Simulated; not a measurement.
# V_O (site 2) (+2) in a 88-atom cell of Sc2Si2O7 (C2/m)

How does the lattice of Sc2Si2O7 (C2/m) respond to V_O (site 2) at charge +2, and which states lie at the filling edge? The model is a cell of 88 host atoms with 1 O taken out.

Method: plane-wave PAW DFT, PBEsol; relaxation and single points of a defect supercell at fixed charge in a uniform background.

**1. The structure**

The cell holds 87 atoms: 16 Sc, 16 Si and 55 O. Cell: a = 10.679 Å, b = 10.679 Å, c = 9.390 Å, α = 97.6°, β = 97.6°, γ = 105.3°. It derives from Sc2Si2O7 (space group C2/m). Nearest the centre at fractional (0.500, 0.500, 0.250): Si4 at 1.62 Å, Si69 at 1.62 Å, O76 at 2.55 Å, O10 at 2.55 Å, O8 at 2.63 Å, O72 at 2.63 Å, O5 at 2.63 Å, O73 at 2.63 Å. The cell carries charge +2.

Structure file:

```xyz
87
Lattice="6.4794 -8.4892 -0.0015 6.4794 8.4892 -0.0015 -2.0569 0.0000 9.1623" Properties=species:S:1:pos:R:3 pbc="T T T"
Sc    3.2397    1.6168   -0.0007
Sc    3.2397   -1.6168   -0.0007
Si    1.0461    0.0000    1.8655
Si    4.4048    0.0000    2.7142
O     4.1369   -1.3483    3.6095
O     1.3140   -1.3483    0.9702
O     1.3140    1.3483    0.9702
O     4.1369    1.3483    3.6095
O    -0.5142    0.0000    2.2906
O     3.6212    0.0000    1.2753
O     1.8298    0.0000    3.3044
Sc    2.2112    1.6168    4.5804
Sc    2.2112   -1.6168    4.5804
Si    0.0176    0.0000    6.4466
Si    3.3764    0.0000    7.2953
O     3.1085   -1.3483    8.1906
O     0.2855   -1.3483    5.5514
O     0.2855    1.3483    5.5514
O     3.1085    1.3483    8.1906
O    -1.5427    0.0000    6.8717
O     2.5927    0.0000    5.8564
O     0.8013    0.0000    7.8855
Sc    6.4794    5.8614   -0.0015
Sc    6.4794    2.6279   -0.0015
Si    4.2858    4.2446    1.8647
Si    7.6445    4.2446    2.7135
O     7.3766    2.8964    3.6087
O     4.5537    2.8964    0.9695
O     4.5537    5.5929    0.9695
O     7.3766    5.5929    3.6087
O     2.7255    4.2446    2.2898
O     6.8609    4.2446    1.2745
O     5.0695    4.2446    3.3036
Sc    5.4509    5.8614    4.5797
Sc    5.4509    2.6279    4.5797
Si    3.2573    4.2446    6.4459
Si    6.6161    4.2446    7.2946
O     6.3482    2.8964    8.1899
O     3.5252    2.8964    5.5506
O     3.5252    5.5929    5.5506
O     6.3482    5.5929    8.1899
O     1.6970    4.2446    6.8710
O     5.8324    4.2446    5.8557
O     4.0410    4.2446    7.8848
Sc    6.4794   -2.6279   -0.0015
Sc    6.4794   -5.8614   -0.0015
Si    4.2858   -4.2446    1.8647
Si    7.6445   -4.2446    2.7135
O     7.3766   -5.5929    3.6087
O     4.5537   -5.5929    0.9695
O     4.5537   -2.8964    0.9695
O     7.3766   -2.8964    3.6087
O     2.7255   -4.2446    2.2898
O     6.8609   -4.2446    1.2745
O     5.0695   -4.2446    3.3036
Sc    5.4509   -2.6279    4.5797
Sc    5.4509   -5.8614    4.5797
Si    3.2573   -4.2446    6.4459
Si    6.6161   -4.2446    7.2946
O     6.3482   -5.5929    8.1899
O     3.5252   -5.5929    5.5506
O     3.5252   -2.8964    5.5506
O     6.3482   -2.8964    8.1899
O     1.6970   -4.2446    6.8710
O     5.8324   -4.2446    5.8557
O     4.0410   -4.2446    7.8848
Sc    9.7191    1.6168   -0.0022
Sc    9.7191   -1.6168   -0.0022
Si    7.5255    0.0000    1.8640
Si   10.8842    0.0000    2.7127
O    10.6164   -1.3483    3.6080
O     7.7934   -1.3483    0.9687
O     7.7934    1.3483    0.9687
O    10.6164    1.3483    3.6080
O    10.1006    0.0000    1.2738
O     8.3092    0.0000    3.3029
Sc    8.6906    1.6168    4.5789
Sc    8.6906   -1.6168    4.5789
Si    6.4970    0.0000    6.4451
Si    9.8558    0.0000    7.2939
O     9.5879   -1.3483    8.1891
O     6.7649   -1.3483    5.5499
O     6.7649    1.3483    5.5499
O     9.5879    1.3483    8.1891
O     4.9367    0.0000    6.8702
O     9.0721    0.0000    5.8550
O     7.2807    0.0000    7.8841
```

Screening for the image-charge correction: ε∞ = principal values (3.42, 3.63, 3.74), ε0 = principal values (9.15, 10.01, 12.25), computed on the host (DFPT, PBEsol).

The cell's shortest repeat is 9.4 Å.

**2. Geometry, PBEsol**

Random displacements of about 0.08 Å break the site symmetry at the start, so that the relaxation can reach a distorted minimum if there is one. Forces are taken at one point at (¼, ¼, ¼). The cell holds 2 electrons fewer than the neutral one, with a uniform background that keeps it neutral on the whole.

Input file qp2.relax/input.yaml:

```yaml
crystal:
  lattice:
    - [3.23970323, -4.24461095, -0.00073811]
    - [3.23970323, 4.24461095, -0.00073811]
    - [-1.02847496, 0.0, 4.58114321]
  atoms:
    - { symbol: Sc, position: [0.30955155, 0.69044845, 0.0] }
    - { symbol: Sc, position: [0.69044845, 0.30955155, 0.0] }
    - { symbol: Si, position: [0.22609823, 0.22609823, 0.40727972] }
    - { symbol: Si, position: [0.77390177, 0.77390177, 0.59272028] }
    - { symbol: O, position: [0.92239683, 0.60475754, 0.78813992] }
    - { symbol: O, position: [0.39524246, 0.07760317, 0.21186008] }
    - { symbol: O, position: [0.07760317, 0.39524246, 0.21186008] }
    - { symbol: O, position: [0.60475754, 0.92239683, 0.78813992] }
    - { symbol: O, position: [0.0, 0.0, 0.5] }
    - { symbol: O, position: [0.60309076, 0.60309076, 0.27857104] }
    - { symbol: O, position: [0.39690924, 0.39690924, 0.72142896] }
  supercell: [2, 2, 2]
  defects: [{ vacancy: 74 }]
total_charge: 2
basis:
  ecutwfc: 420
  xc_grid: 2
hamiltonian:
  xc: pbesol
kpoints:
  mp_grid: { grid: [1, 1, 1], shift: [0.25, 0.25, 0.25] }
scf:
  occupations: { method: fixed }
  max_iter: 80
output:
  forces: true
  charged_corrections:
    epsilon: [[3.73, 0.0, 0.05], [0.0, 3.63, 0.0], [0.05, 0.0, 3.43]]
    static_epsilon: [[12.14, 0.0, -0.56], [0.0, 10.01, 0.0], [-0.56, 0.0, 9.26]]
relax:
  f_tol: 0.02
  max_steps: 80
  random_displacement: { amplitude: 0.08, seed: 5303 }
checkpoint:
  write: "../qp2.relax.run"
  compress: false
  write_wavefunctions: true
  write_every: 100000
```

Launch:

```sh
> dft run input.yaml --threads 4 --pin off --max-ram 6594MiB --backend cpu --events-out ev --progress --plain --runs-dir out
```

Numbers of over 12 decimals in the logs are rounded to 6 here.

The log of the run:

```text
[... repeated set-up lines and file paths are left out, and long positions are rounded to six places ...]
Engine: dft, aarch64-unknown-linux-gnu
Pseudopotentials: kind: paw
Pseudopotential: Sc, paw, valence charge 11, recommended cutoff 420 eV (normal), Sc.paw
Pseudopotential: Si, paw, valence charge 4, recommended cutoff 420 eV (normal), Si.paw
Pseudopotential: O, paw, valence charge 6, recommended cutoff 420 eV (normal), O.paw
Functional definition: PBEsol
  exchange = pbesol_x
  correlation = pbesol_c
Crystal: 87 atoms, lattice volume = 1007.894 Å³
Basis set: ecut = 420 eV, 19713 PW (Γ), exchange–correlation on 144×144×128 points (8 copies of the dense FFT grid, shifted against one another)
Bands: 371, of which v1, the nominal top of the filled ones, is band 284 counted from 1 (283 counted from 0)
Symmetry: 1 space group operations
k-points: 1
Non-local potential: Sc, projectors of the file, l = 0: 3, l = 1: 2, l = 2: 3, l = 3: 1
Non-local potential: Si, projectors of the file, l = 0: 2, l = 1: 2, l = 2: 2
Non-local potential: O, projectors of the file, l = 0: 2, l = 1: 2, l = 2: 1
PAW form: soft (Blöchl's): semilocal exchange-correlation on the pseudo side does not see the compensation charge
PAW frozen core: Sc, regenerated for the run's functional, and the local potential with it (the file was generated under x = pbe(κ = 0.804, μ = 0.219515), c = pbe(β = 0.066725))
PAW frozen core: Si, regenerated for the run's functional, and the local potential with it (the file was generated under x = pbe(κ = 0.804, μ = 0.219515), c = pbe(β = 0.066725))
PAW frozen core: O, regenerated for the run's functional, and the local potential with it (the file was generated under x = pbe(κ = 0.804, μ = 0.219515), c = pbe(β = 0.066725))
PAW one-centre angular grid: Sc, 590 points (default); XC on 64 Gauss nodes
PAW one-centre angular grid: Si, 110 points (default); XC on 64 Gauss nodes
PAW one-centre angular grid: O, 110 points (default); XC on 64 Gauss nodes
Initial density: superposition of atomic densities (neutral atoms scaled as one to the charged cell's electrons: chi_scale 0, normalization atom), corrected by the library's trained network
Initial wavefunctions: pseudopotential atomic-orbital guess
Functional: x = pbesol(κ = 0.804, μ = 0.123457), c = pbesol(β = 0.046)
SCF iter   1: F=—  HF=-74720.736210 eV  |F-HF|=—  |Δ(HF+E_count)|=         —  Δρ=1.52e-2  dr2=7.98e0  ethr=1.77e-3  ⟨swp⟩=5.0  Hψ=1120  notcnv=0  defer=85
preconditioner: auto → Resta (q_TF=auto, 2.480 Å⁻¹)  ε∞=4.0  [insulator: Δε(μ)=1.215 eV  Ē_g=15.742 eV  n_scr=258 (ndim 8)  ℏωp=27.1 eV  f_vac=0.045  ε∞_Penn≈4.0]
SCF iter   2: F=—  HF=-74718.905836 eV  |F-HF|=—  |Δ(HF+E_count)|=    1.83e0  Δρ=7.46e-3  dr2=7.22e-1  ethr=1.40e-3  ⟨swp⟩=3.0  Hψ=546  notcnv=0  defer=85
SCF iter   3: F=—  HF=-74718.870398 eV  |F-HF|=—  |Δ(HF+E_count)|=   3.54e-2  Δρ=8.20e-3  dr2=1.18e0  ethr=1.27e-4  ⟨swp⟩=3.0  Hψ=560  notcnv=0  defer=85
SCF iter   4: F=—  HF=-74718.913799 eV  |F-HF|=—  |Δ(HF+E_count)|=   4.34e-2  Δρ=1.68e-2  dr2=6.52e0  ethr=1.27e-4  ⟨swp⟩=3.0  Hψ=466  notcnv=0  defer=85  recentre
SCF iter   5: F=—  HF=-74718.801702 eV  |F-HF|=—  |Δ(HF+E_count)|=   1.12e-1  Δρ=5.86e-3  dr2=5.02e-1  ethr=1.27e-4  ⟨swp⟩=3.0  Hψ=387  notcnv=0  defer=85
SCF iter   6: F=—  HF=-74718.804414 eV  |F-HF|=—  |Δ(HF+E_count)|=   2.71e-3  Δρ=5.82e-3  dr2=8.22e-1  ethr=8.84e-5  ⟨swp⟩=2.0  Hψ=293  notcnv=0  defer=84
SCF iter   7: F=—  HF=-74718.758210 eV  |F-HF|=—  |Δ(HF+E_count)|=   4.62e-2  Δρ=4.17e-3  dr2=2.66e-1  ethr=8.84e-5  ⟨swp⟩=3.0  Hψ=294  notcnv=0  defer=84
SCF iter   8: F=—  HF=-74718.744578 eV  |F-HF|=—  |Δ(HF+E_count)|=   1.36e-2  Δρ=2.53e-3  dr2=1.15e-1  ethr=4.68e-5  ⟨swp⟩=1.0  Hψ=291  notcnv=0  defer=84
SCF iter   9: F=—  HF=-74718.739768 eV  |F-HF|=—  |Δ(HF+E_count)|=   4.81e-3  Δρ=3.29e-3  dr2=2.27e-1  ethr=2.02e-5  ⟨swp⟩=2.0  Hψ=294  notcnv=0  defer=84
SCF iter  10: F=—  HF=-74718.740784 eV  |F-HF|=—  |Δ(HF+E_count)|=   1.02e-3  Δρ=2.35e-3  dr2=1.05e-1  ethr=2.02e-5  ⟨swp⟩=2.0  Hψ=380  notcnv=0  defer=84
SCF iter  11: F=—  HF=-74718.739250 eV  |F-HF|=—  |Δ(HF+E_count)|=   1.53e-3  Δρ=1.90e-3  dr2=7.96e-2  ethr=1.86e-5  ⟨swp⟩=1.0  Hψ=288  notcnv=0  defer=83
SCF iter  12: F=—  HF=-74718.737865 eV  |F-HF|=—  |Δ(HF+E_count)|=   1.38e-3  Δρ=1.29e-3  dr2=3.53e-2  ethr=1.40e-5  ⟨swp⟩=1.0  Hψ=288  notcnv=0  defer=83
SCF iter  13: F=—  HF=-74718.737200 eV  |F-HF|=—  |Δ(HF+E_count)|=   6.66e-4  Δρ=4.69e-4  dr2=4.98e-3  ethr=6.22e-6  ⟨swp⟩=1.0  Hψ=288  notcnv=0  defer=83
SCF iter  14: F=—  HF=-74718.739061 eV  |F-HF|=—  |Δ(HF+E_count)|=   1.86e-3  Δρ=1.19e-4  dr2=2.35e-4  ethr=8.76e-7  ⟨swp⟩=1.0  Hψ=288  notcnv=0  defer=83
SCF iter  15: F=—  HF=-74718.739053 eV  |F-HF|=—  |Δ(HF+E_count)|=   8.12e-6  Δρ=6.31e-5  dr2=5.60e-5  ethr=4.14e-8  ⟨swp⟩=2.0  Hψ=454  notcnv=0  defer=83
SCF iter  16: F=—  HF=-74718.739053 eV  |F-HF|=—  |Δ(HF+E_count)|=   3.08e-7  Δρ=3.14e-5  dr2=1.41e-5  ethr=9.86e-9  ⟨swp⟩=1.0  Hψ=288  notcnv=0  defer=83
SCF iter  17: F=-74718.739047 eV  HF=-74718.739053 eV  |F-HF|=6.44e-6  |Δ(HF+E_count)|=   1.31e-7  Δρ=2.13e-5  dr2=7.39e-6  ethr=1.76e-9  ⟨swp⟩=4.0  Hψ=858  notcnv=0
SCF 1 converged in 17 iterations: F = -74718.739047 eV  dr2 = 7.39e-6
  greatest PAW one-centre occupation: 0.998 electrons in one spin orbital (limit 2), on the Sc atom at site 44 (counted from 0), in its partial waves of l = 0
relax step   1: F+E_penalty+E_count = -74718.73904695 eV  Δ(F+E_penalty+E_count) = +0.000e0 eV  max|allowed force component| = 6.220e0 eV/Å  Δτ_max = 0.0000 Å  (17 SCF iters, dr2 threshold 1.00e-5 eV, accepted)
[... the SCF cycles and remarks between the steps are left out from here to the last step ...]
relax step   2: F+E_penalty+E_count = -74723.75751020 eV  Δ(F+E_penalty+E_count) = -5.018e0 eV  max|allowed force component| = 4.131e0 eV/Å  Δτ_max = 0.1425 Å  (8 SCF iters, dr2 threshold 1.00e-4 eV, accepted)
relax step   3: F+E_penalty+E_count = -74727.37509437 eV  Δ(F+E_penalty+E_count) = -3.618e0 eV  max|allowed force component| = 2.866e0 eV/Å  Δτ_max = 0.1949 Å  (6 SCF iters, dr2 threshold 1.00e-4 eV, accepted)
relax step   4: F+E_penalty+E_count = -74728.61055927 eV  Δ(F+E_penalty+E_count) = -1.235e0 eV  max|allowed force component| = 2.242e0 eV/Å  Δτ_max = 0.2000 Å  (6 SCF iters, dr2 threshold 1.00e-4 eV, accepted)
relax step   5: F+E_penalty+E_count = -74729.53675265 eV  Δ(F+E_penalty+E_count) = -9.262e-1 eV  max|allowed force component| = 8.406e-1 eV/Å  Δτ_max = 0.1948 Å  (7 SCF iters, dr2 threshold 1.00e-4 eV, accepted)
relax step   6: F+E_penalty+E_count = -74729.92988918 eV  Δ(F+E_penalty+E_count) = -3.931e-1 eV  max|allowed force component| = 1.330e0 eV/Å  Δτ_max = 0.1948 Å  (7 SCF iters, dr2 threshold 9.94e-5 eV, accepted)
relax step   7: F+E_penalty+E_count = -74730.08317269 eV  Δ(F+E_penalty+E_count) = -1.533e-1 eV  max|allowed force component| = 1.578e-1 eV/Å  Δτ_max = 0.0793 Å  (5 SCF iters, dr2 threshold 1.00e-4 eV, accepted)
relax step   8: F+E_penalty+E_count = -74730.09044787 eV  Δ(F+E_penalty+E_count) = -7.275e-3 eV  max|allowed force component| = 2.342e-2 eV/Å  Δτ_max = 0.0268 Å  (6 SCF iters, dr2 threshold 1.56e-6 eV, accepted)
SCF iter   1: F=—  HF=-74730.089859 eV  |F-HF|=—  |Δ(HF+E_count)|=         —  Δρ=2.40e-4  dr2=4.03e-4  ethr=7.46e-7  ⟨swp⟩=4.0  Hψ=674  notcnv=0  defer=85
SCF iter   2: F=—  HF=-74730.089782 eV  |F-HF|=—  |Δ(HF+E_count)|=   7.66e-5  Δρ=1.31e-4  dr2=1.22e-4  ethr=7.10e-8  ⟨swp⟩=1.0  Hψ=379  notcnv=0  defer=82
SCF iter   3: F=—  HF=-74730.089731 eV  |F-HF|=—  |Δ(HF+E_count)|=   5.11e-5  Δρ=4.63e-5  dr2=1.61e-5  ethr=2.15e-8  ⟨swp⟩=2.0  Hψ=505  notcnv=0  defer=82
SCF iter   4: F=—  HF=-74730.090649 eV  |F-HF|=—  |Δ(HF+E_count)|=   9.18e-4  Δρ=1.24e-5  dr2=9.51e-7  ethr=2.84e-9  ⟨swp⟩=2.0  Hψ=509  notcnv=0  defer=82
SCF iter   5: F=—  HF=-74730.090650 eV  |F-HF|=—  |Δ(HF+E_count)|=   2.40e-7  Δρ=3.80e-6  dr2=1.26e-7  ethr=1.67e-10  ⟨swp⟩=2.0  Hψ=506  notcnv=0  defer=82
SCF iter   6: F=-74730.090650 eV  HF=-74730.090650 eV  |F-HF|=1.99e-9  |Δ(HF+E_count)|=   3.06e-8  Δρ=1.67e-6  dr2=1.99e-8  ethr=1.76e-11  ⟨swp⟩=4.0  Hψ=1077  notcnv=0
SCF 9 converged in 6 iterations: F = -74730.090650 eV  dr2 = 1.99e-8
relax step   9: F+E_penalty+E_count = -74730.09064957 eV  Δ(F+E_penalty+E_count) = -2.017e-4 eV  max|allowed force component| = 1.991e-3 eV/Å  Δτ_max = 0.0065 Å  (6 SCF iters, accepted)
NSCF: frozen V_eff on 1 k-points
the band table was solved once a step of the walk had ended and its energy, with any forces and stress, was formed, with the checks that follow a solve (1587 applications of the Hamiltonian). They found nothing against the state; [...]
SCF converged after 6 iterations
Free energy (F): -74730.090650 eV
Harris-Foulkes:  -74730.090650 eV  (|F-HF|=1.99e-9)
Internal energy: -74730.090650 eV  (E = F + TS)
E sigma→0 (E₀):  -74730.090650 eV
Fermi energy:    6.051218 eV
--- Per-component energies (eV) ---
  E_band       = -3345.175874
  E_kinetic    = 14638.961818
  E_local      = -36596.625886  (includes V_loc(G=0)·N_el)
  E_nonlocal   = 4301.340633
  E_hartree    = 13087.377540
  E_xc         = -6584.118902
  E_vxc        = -8013.505840  (∫ρ·V_xc dr)
  E_paw        = -31278.138168  (= ΣΔE_a)
  E_vpaw       = -3850.236347  (= ΣTr[D̂ρ^β])
  E_aug_tail   = 0.138875  (compensation charges beyond the density's cutoff)
  E_ewald      = -32303.536767
  E_core_change = 4.510206  (= ΣΔE_core)
  E_smearing   = -0.000000  (= −TS)
  E_closure    = 0.000000  (closes the sum)
  E_deformation_potential = 31.965624  (in the stress; not in F)
  Σ components = -74730.090650   (vs F -74730.090650, Δ=0.00e0)
--- Forces (eV/Å), atoms counted from 1 ---
  atom   1  Sc    -0.00127376     0.00026779     0.00071764
  atom   2  Sc    -0.00048942     0.00004261    -0.00077477
  [... 1 atom left out ...]
  atom   4  Si    -0.00047933     0.00032572    -0.00068256
  atom   5  O     -0.00033914    -0.00027860     0.00014471
  [... 2 atoms left out ...]
  atom   8  O     -0.00003910     0.00017129    -0.00019929
  [... 1 atom left out ...]
  atom  10  O     -0.00034911     0.00042318    -0.00003037
  [... 16 atoms left out ...]
  atom  27  O     -0.00003782    -0.00017756    -0.00039049
  atom  28  O      0.00064900    -0.00142444     0.00042241
  [... 40 atoms left out ...]
  atom  69  Si     0.00093447    -0.00034239    -0.00027646
  [... 2 atoms left out ...]
  atom  72  O     -0.00079041     0.00003387    -0.00082951
  atom  73  O     -0.00073465    -0.00001673    -0.00055025
  [... 2 atoms left out ...]
  atom  76  O     -0.00065259     0.00033474     0.00028629
  [... 11 atoms left out ...]
  max |Σ_I F_I| component: 3.26e-5 eV/Å
--- Charged-cell corrections in eV (Makov–Payne, q = +2.000 e, ε = [[12.140, 0.000, -0.560], [0.000, 10.010, 0.000], [-0.560, 0.000, 9.260]]) ---
  F (periodic)     = -74730.090650  (uncorrected; the corrections below are reported, never added to it)
  E_corr1          = +0.789396  (monopole, q²α_M/2ε̄L, of the cell on which ε is isotropic)
  F Makov-Payne    = -74729.301253  (F + E_corr1; no measured alignment; for a localised charge, not one spread in a band: unchecked)
  no potential alignment in this run, which stands beside a crystal: run the host's input off dft write-host-input, and read the two finished runs by dft place-levels (neither reads a slab, a wire or a sheet, whose cell leaves a vacuum)
--- Band table (eV) ---
  k-point 0: bands = ["-41.1911", "-41.1910", "-41.1836", "-41.1834", [... 363 left out ...] "13.7481", "14.3035", "14.5220", "14.8074"]
--- Relaxed structure (9 steps of the walk, 9 accepted, 0 SCFs on fresh bases) ---
  F+E_penalty+E_count = -74730.09064957 eV   max|allowed force component| = 1.991e-3 eV/Å
  atoms:
    - { symbol: Sc, position: [0.156134, 0.349256, -0.004104] }
    - { symbol: Sc, position: [0.348481, 0.156959, -0.004064] }
    [... 1 atom left out ...]
    - { symbol: Si, position: [0.335848, 0.336655, 0.311526] }
    - { symbol: O, position: [0.459631, 0.299979, 0.395122] }
    [... 2 atoms left out ...]
    - { symbol: O, position: [0.299190, 0.460448, 0.395118] }
    [... 1 atom left out ...]
    - { symbol: O, position: [0.315545, 0.316349, 0.136348] }
    [... 16 atoms left out ...]
    - { symbol: O, position: [0.459367, 0.802974, 0.394672] }
    - { symbol: O, position: [0.196856, 0.540519, 0.104404] }
    [... 40 atoms left out ...]
    - { symbol: Si, position: [0.663244, 0.664054, 0.187585] }
    [... 2 atoms left out ...]
    - { symbol: O, position: [0.699931, 0.540272, 0.104001] }
    - { symbol: O, position: [0.539444, 0.700709, 0.104009] }
    [... 2 atoms left out ...]
    - { symbol: O, position: [0.683576, 0.684384, 0.362765] }
    [... 11 atoms left out ...]
```

Run time: 2.6 min. Hardware: 4 threads of Arm Neoverse V2, shared host; peak memory 2.3 GiB; 10 min of CPU time.

The steps of the relaxation:

| step | energy less that of the first step (eV) | largest force component (eV/Å) |
| --- | --- | --- |
| 1 | 0.0000 | 6.2197 |
| 2 | -5.0185 | 4.1312 |
| 3 | -8.6360 | 2.8658 |
| 4 | -9.8715 | 2.2416 |
| 5 | -10.7977 | 0.8406 |
| 6 | -11.1908 | 1.3300 |
| 7 | -11.3441 | 0.1578 |
| 8 | -11.3514 | 0.0234 |
| 9 | -11.3516 | 0.0020 |

The atoms that moved most (Å, from the sites as typed, ahead of the random displacement, the mean shift of all atoms taken out):

| atom | dx | dy | dz | length |
| --- | --- | --- | --- | --- |
| Si4 | -0.688 | 0.000 | 0.143 | 0.703 |
| Si69 | 0.688 | 0.000 | -0.143 | 0.703 |
| O75 | -0.164 | 0.000 | 0.124 | 0.205 |
| O11 | 0.163 | 0.000 | -0.124 | 0.205 |
| O10 | 0.192 | 0.000 | -0.023 | 0.194 |
| O76 | -0.192 | 0.000 | 0.023 | 0.193 |
| Sc12 | -0.029 | 0.103 | 0.121 | 0.162 |
| Sc67 | 0.029 | 0.103 | -0.121 | 0.162 |

The largest force component ends at 0.0020 eV/Å, within the tolerance of 0.02 eV/Å. The energy fell by 11.35 eV, counted from the randomly displaced start.

The atoms nearest to the centre after the run:

| atom | distance (Å) |
| --- | --- |
| Si4 | 2.318 |
| Si69 | 2.321 |
| O76 | 2.387 |
| O10 | 2.390 |
| O5 | 2.655 |
| O72 | 2.660 |
| O8 | 2.662 |
| O73 | 2.667 |

Among the atoms that came to bonding distance: Si4–O11 1.75 Å (from 2.64); Si69–O75 1.75 Å (from 2.64).

[end of part 1 of 2]

[Logs are printed without paths, hosts, clocks, repeated set-up lines and the standing remarks that a program may print on its own settings, such as how far it seeks lower states.]

[Hosts, paths, dates, database ids (printed as entryN), source tags and the programs' standing remarks are cut or masked in the printed files.]

[A defect's name tells the site on which it was built; relaxed atoms can leave that site.]

[For some hosts the program warned that the k-mesh of the response run may be too coarse for force constants and the static dielectric constant; such warnings are not shown here.]
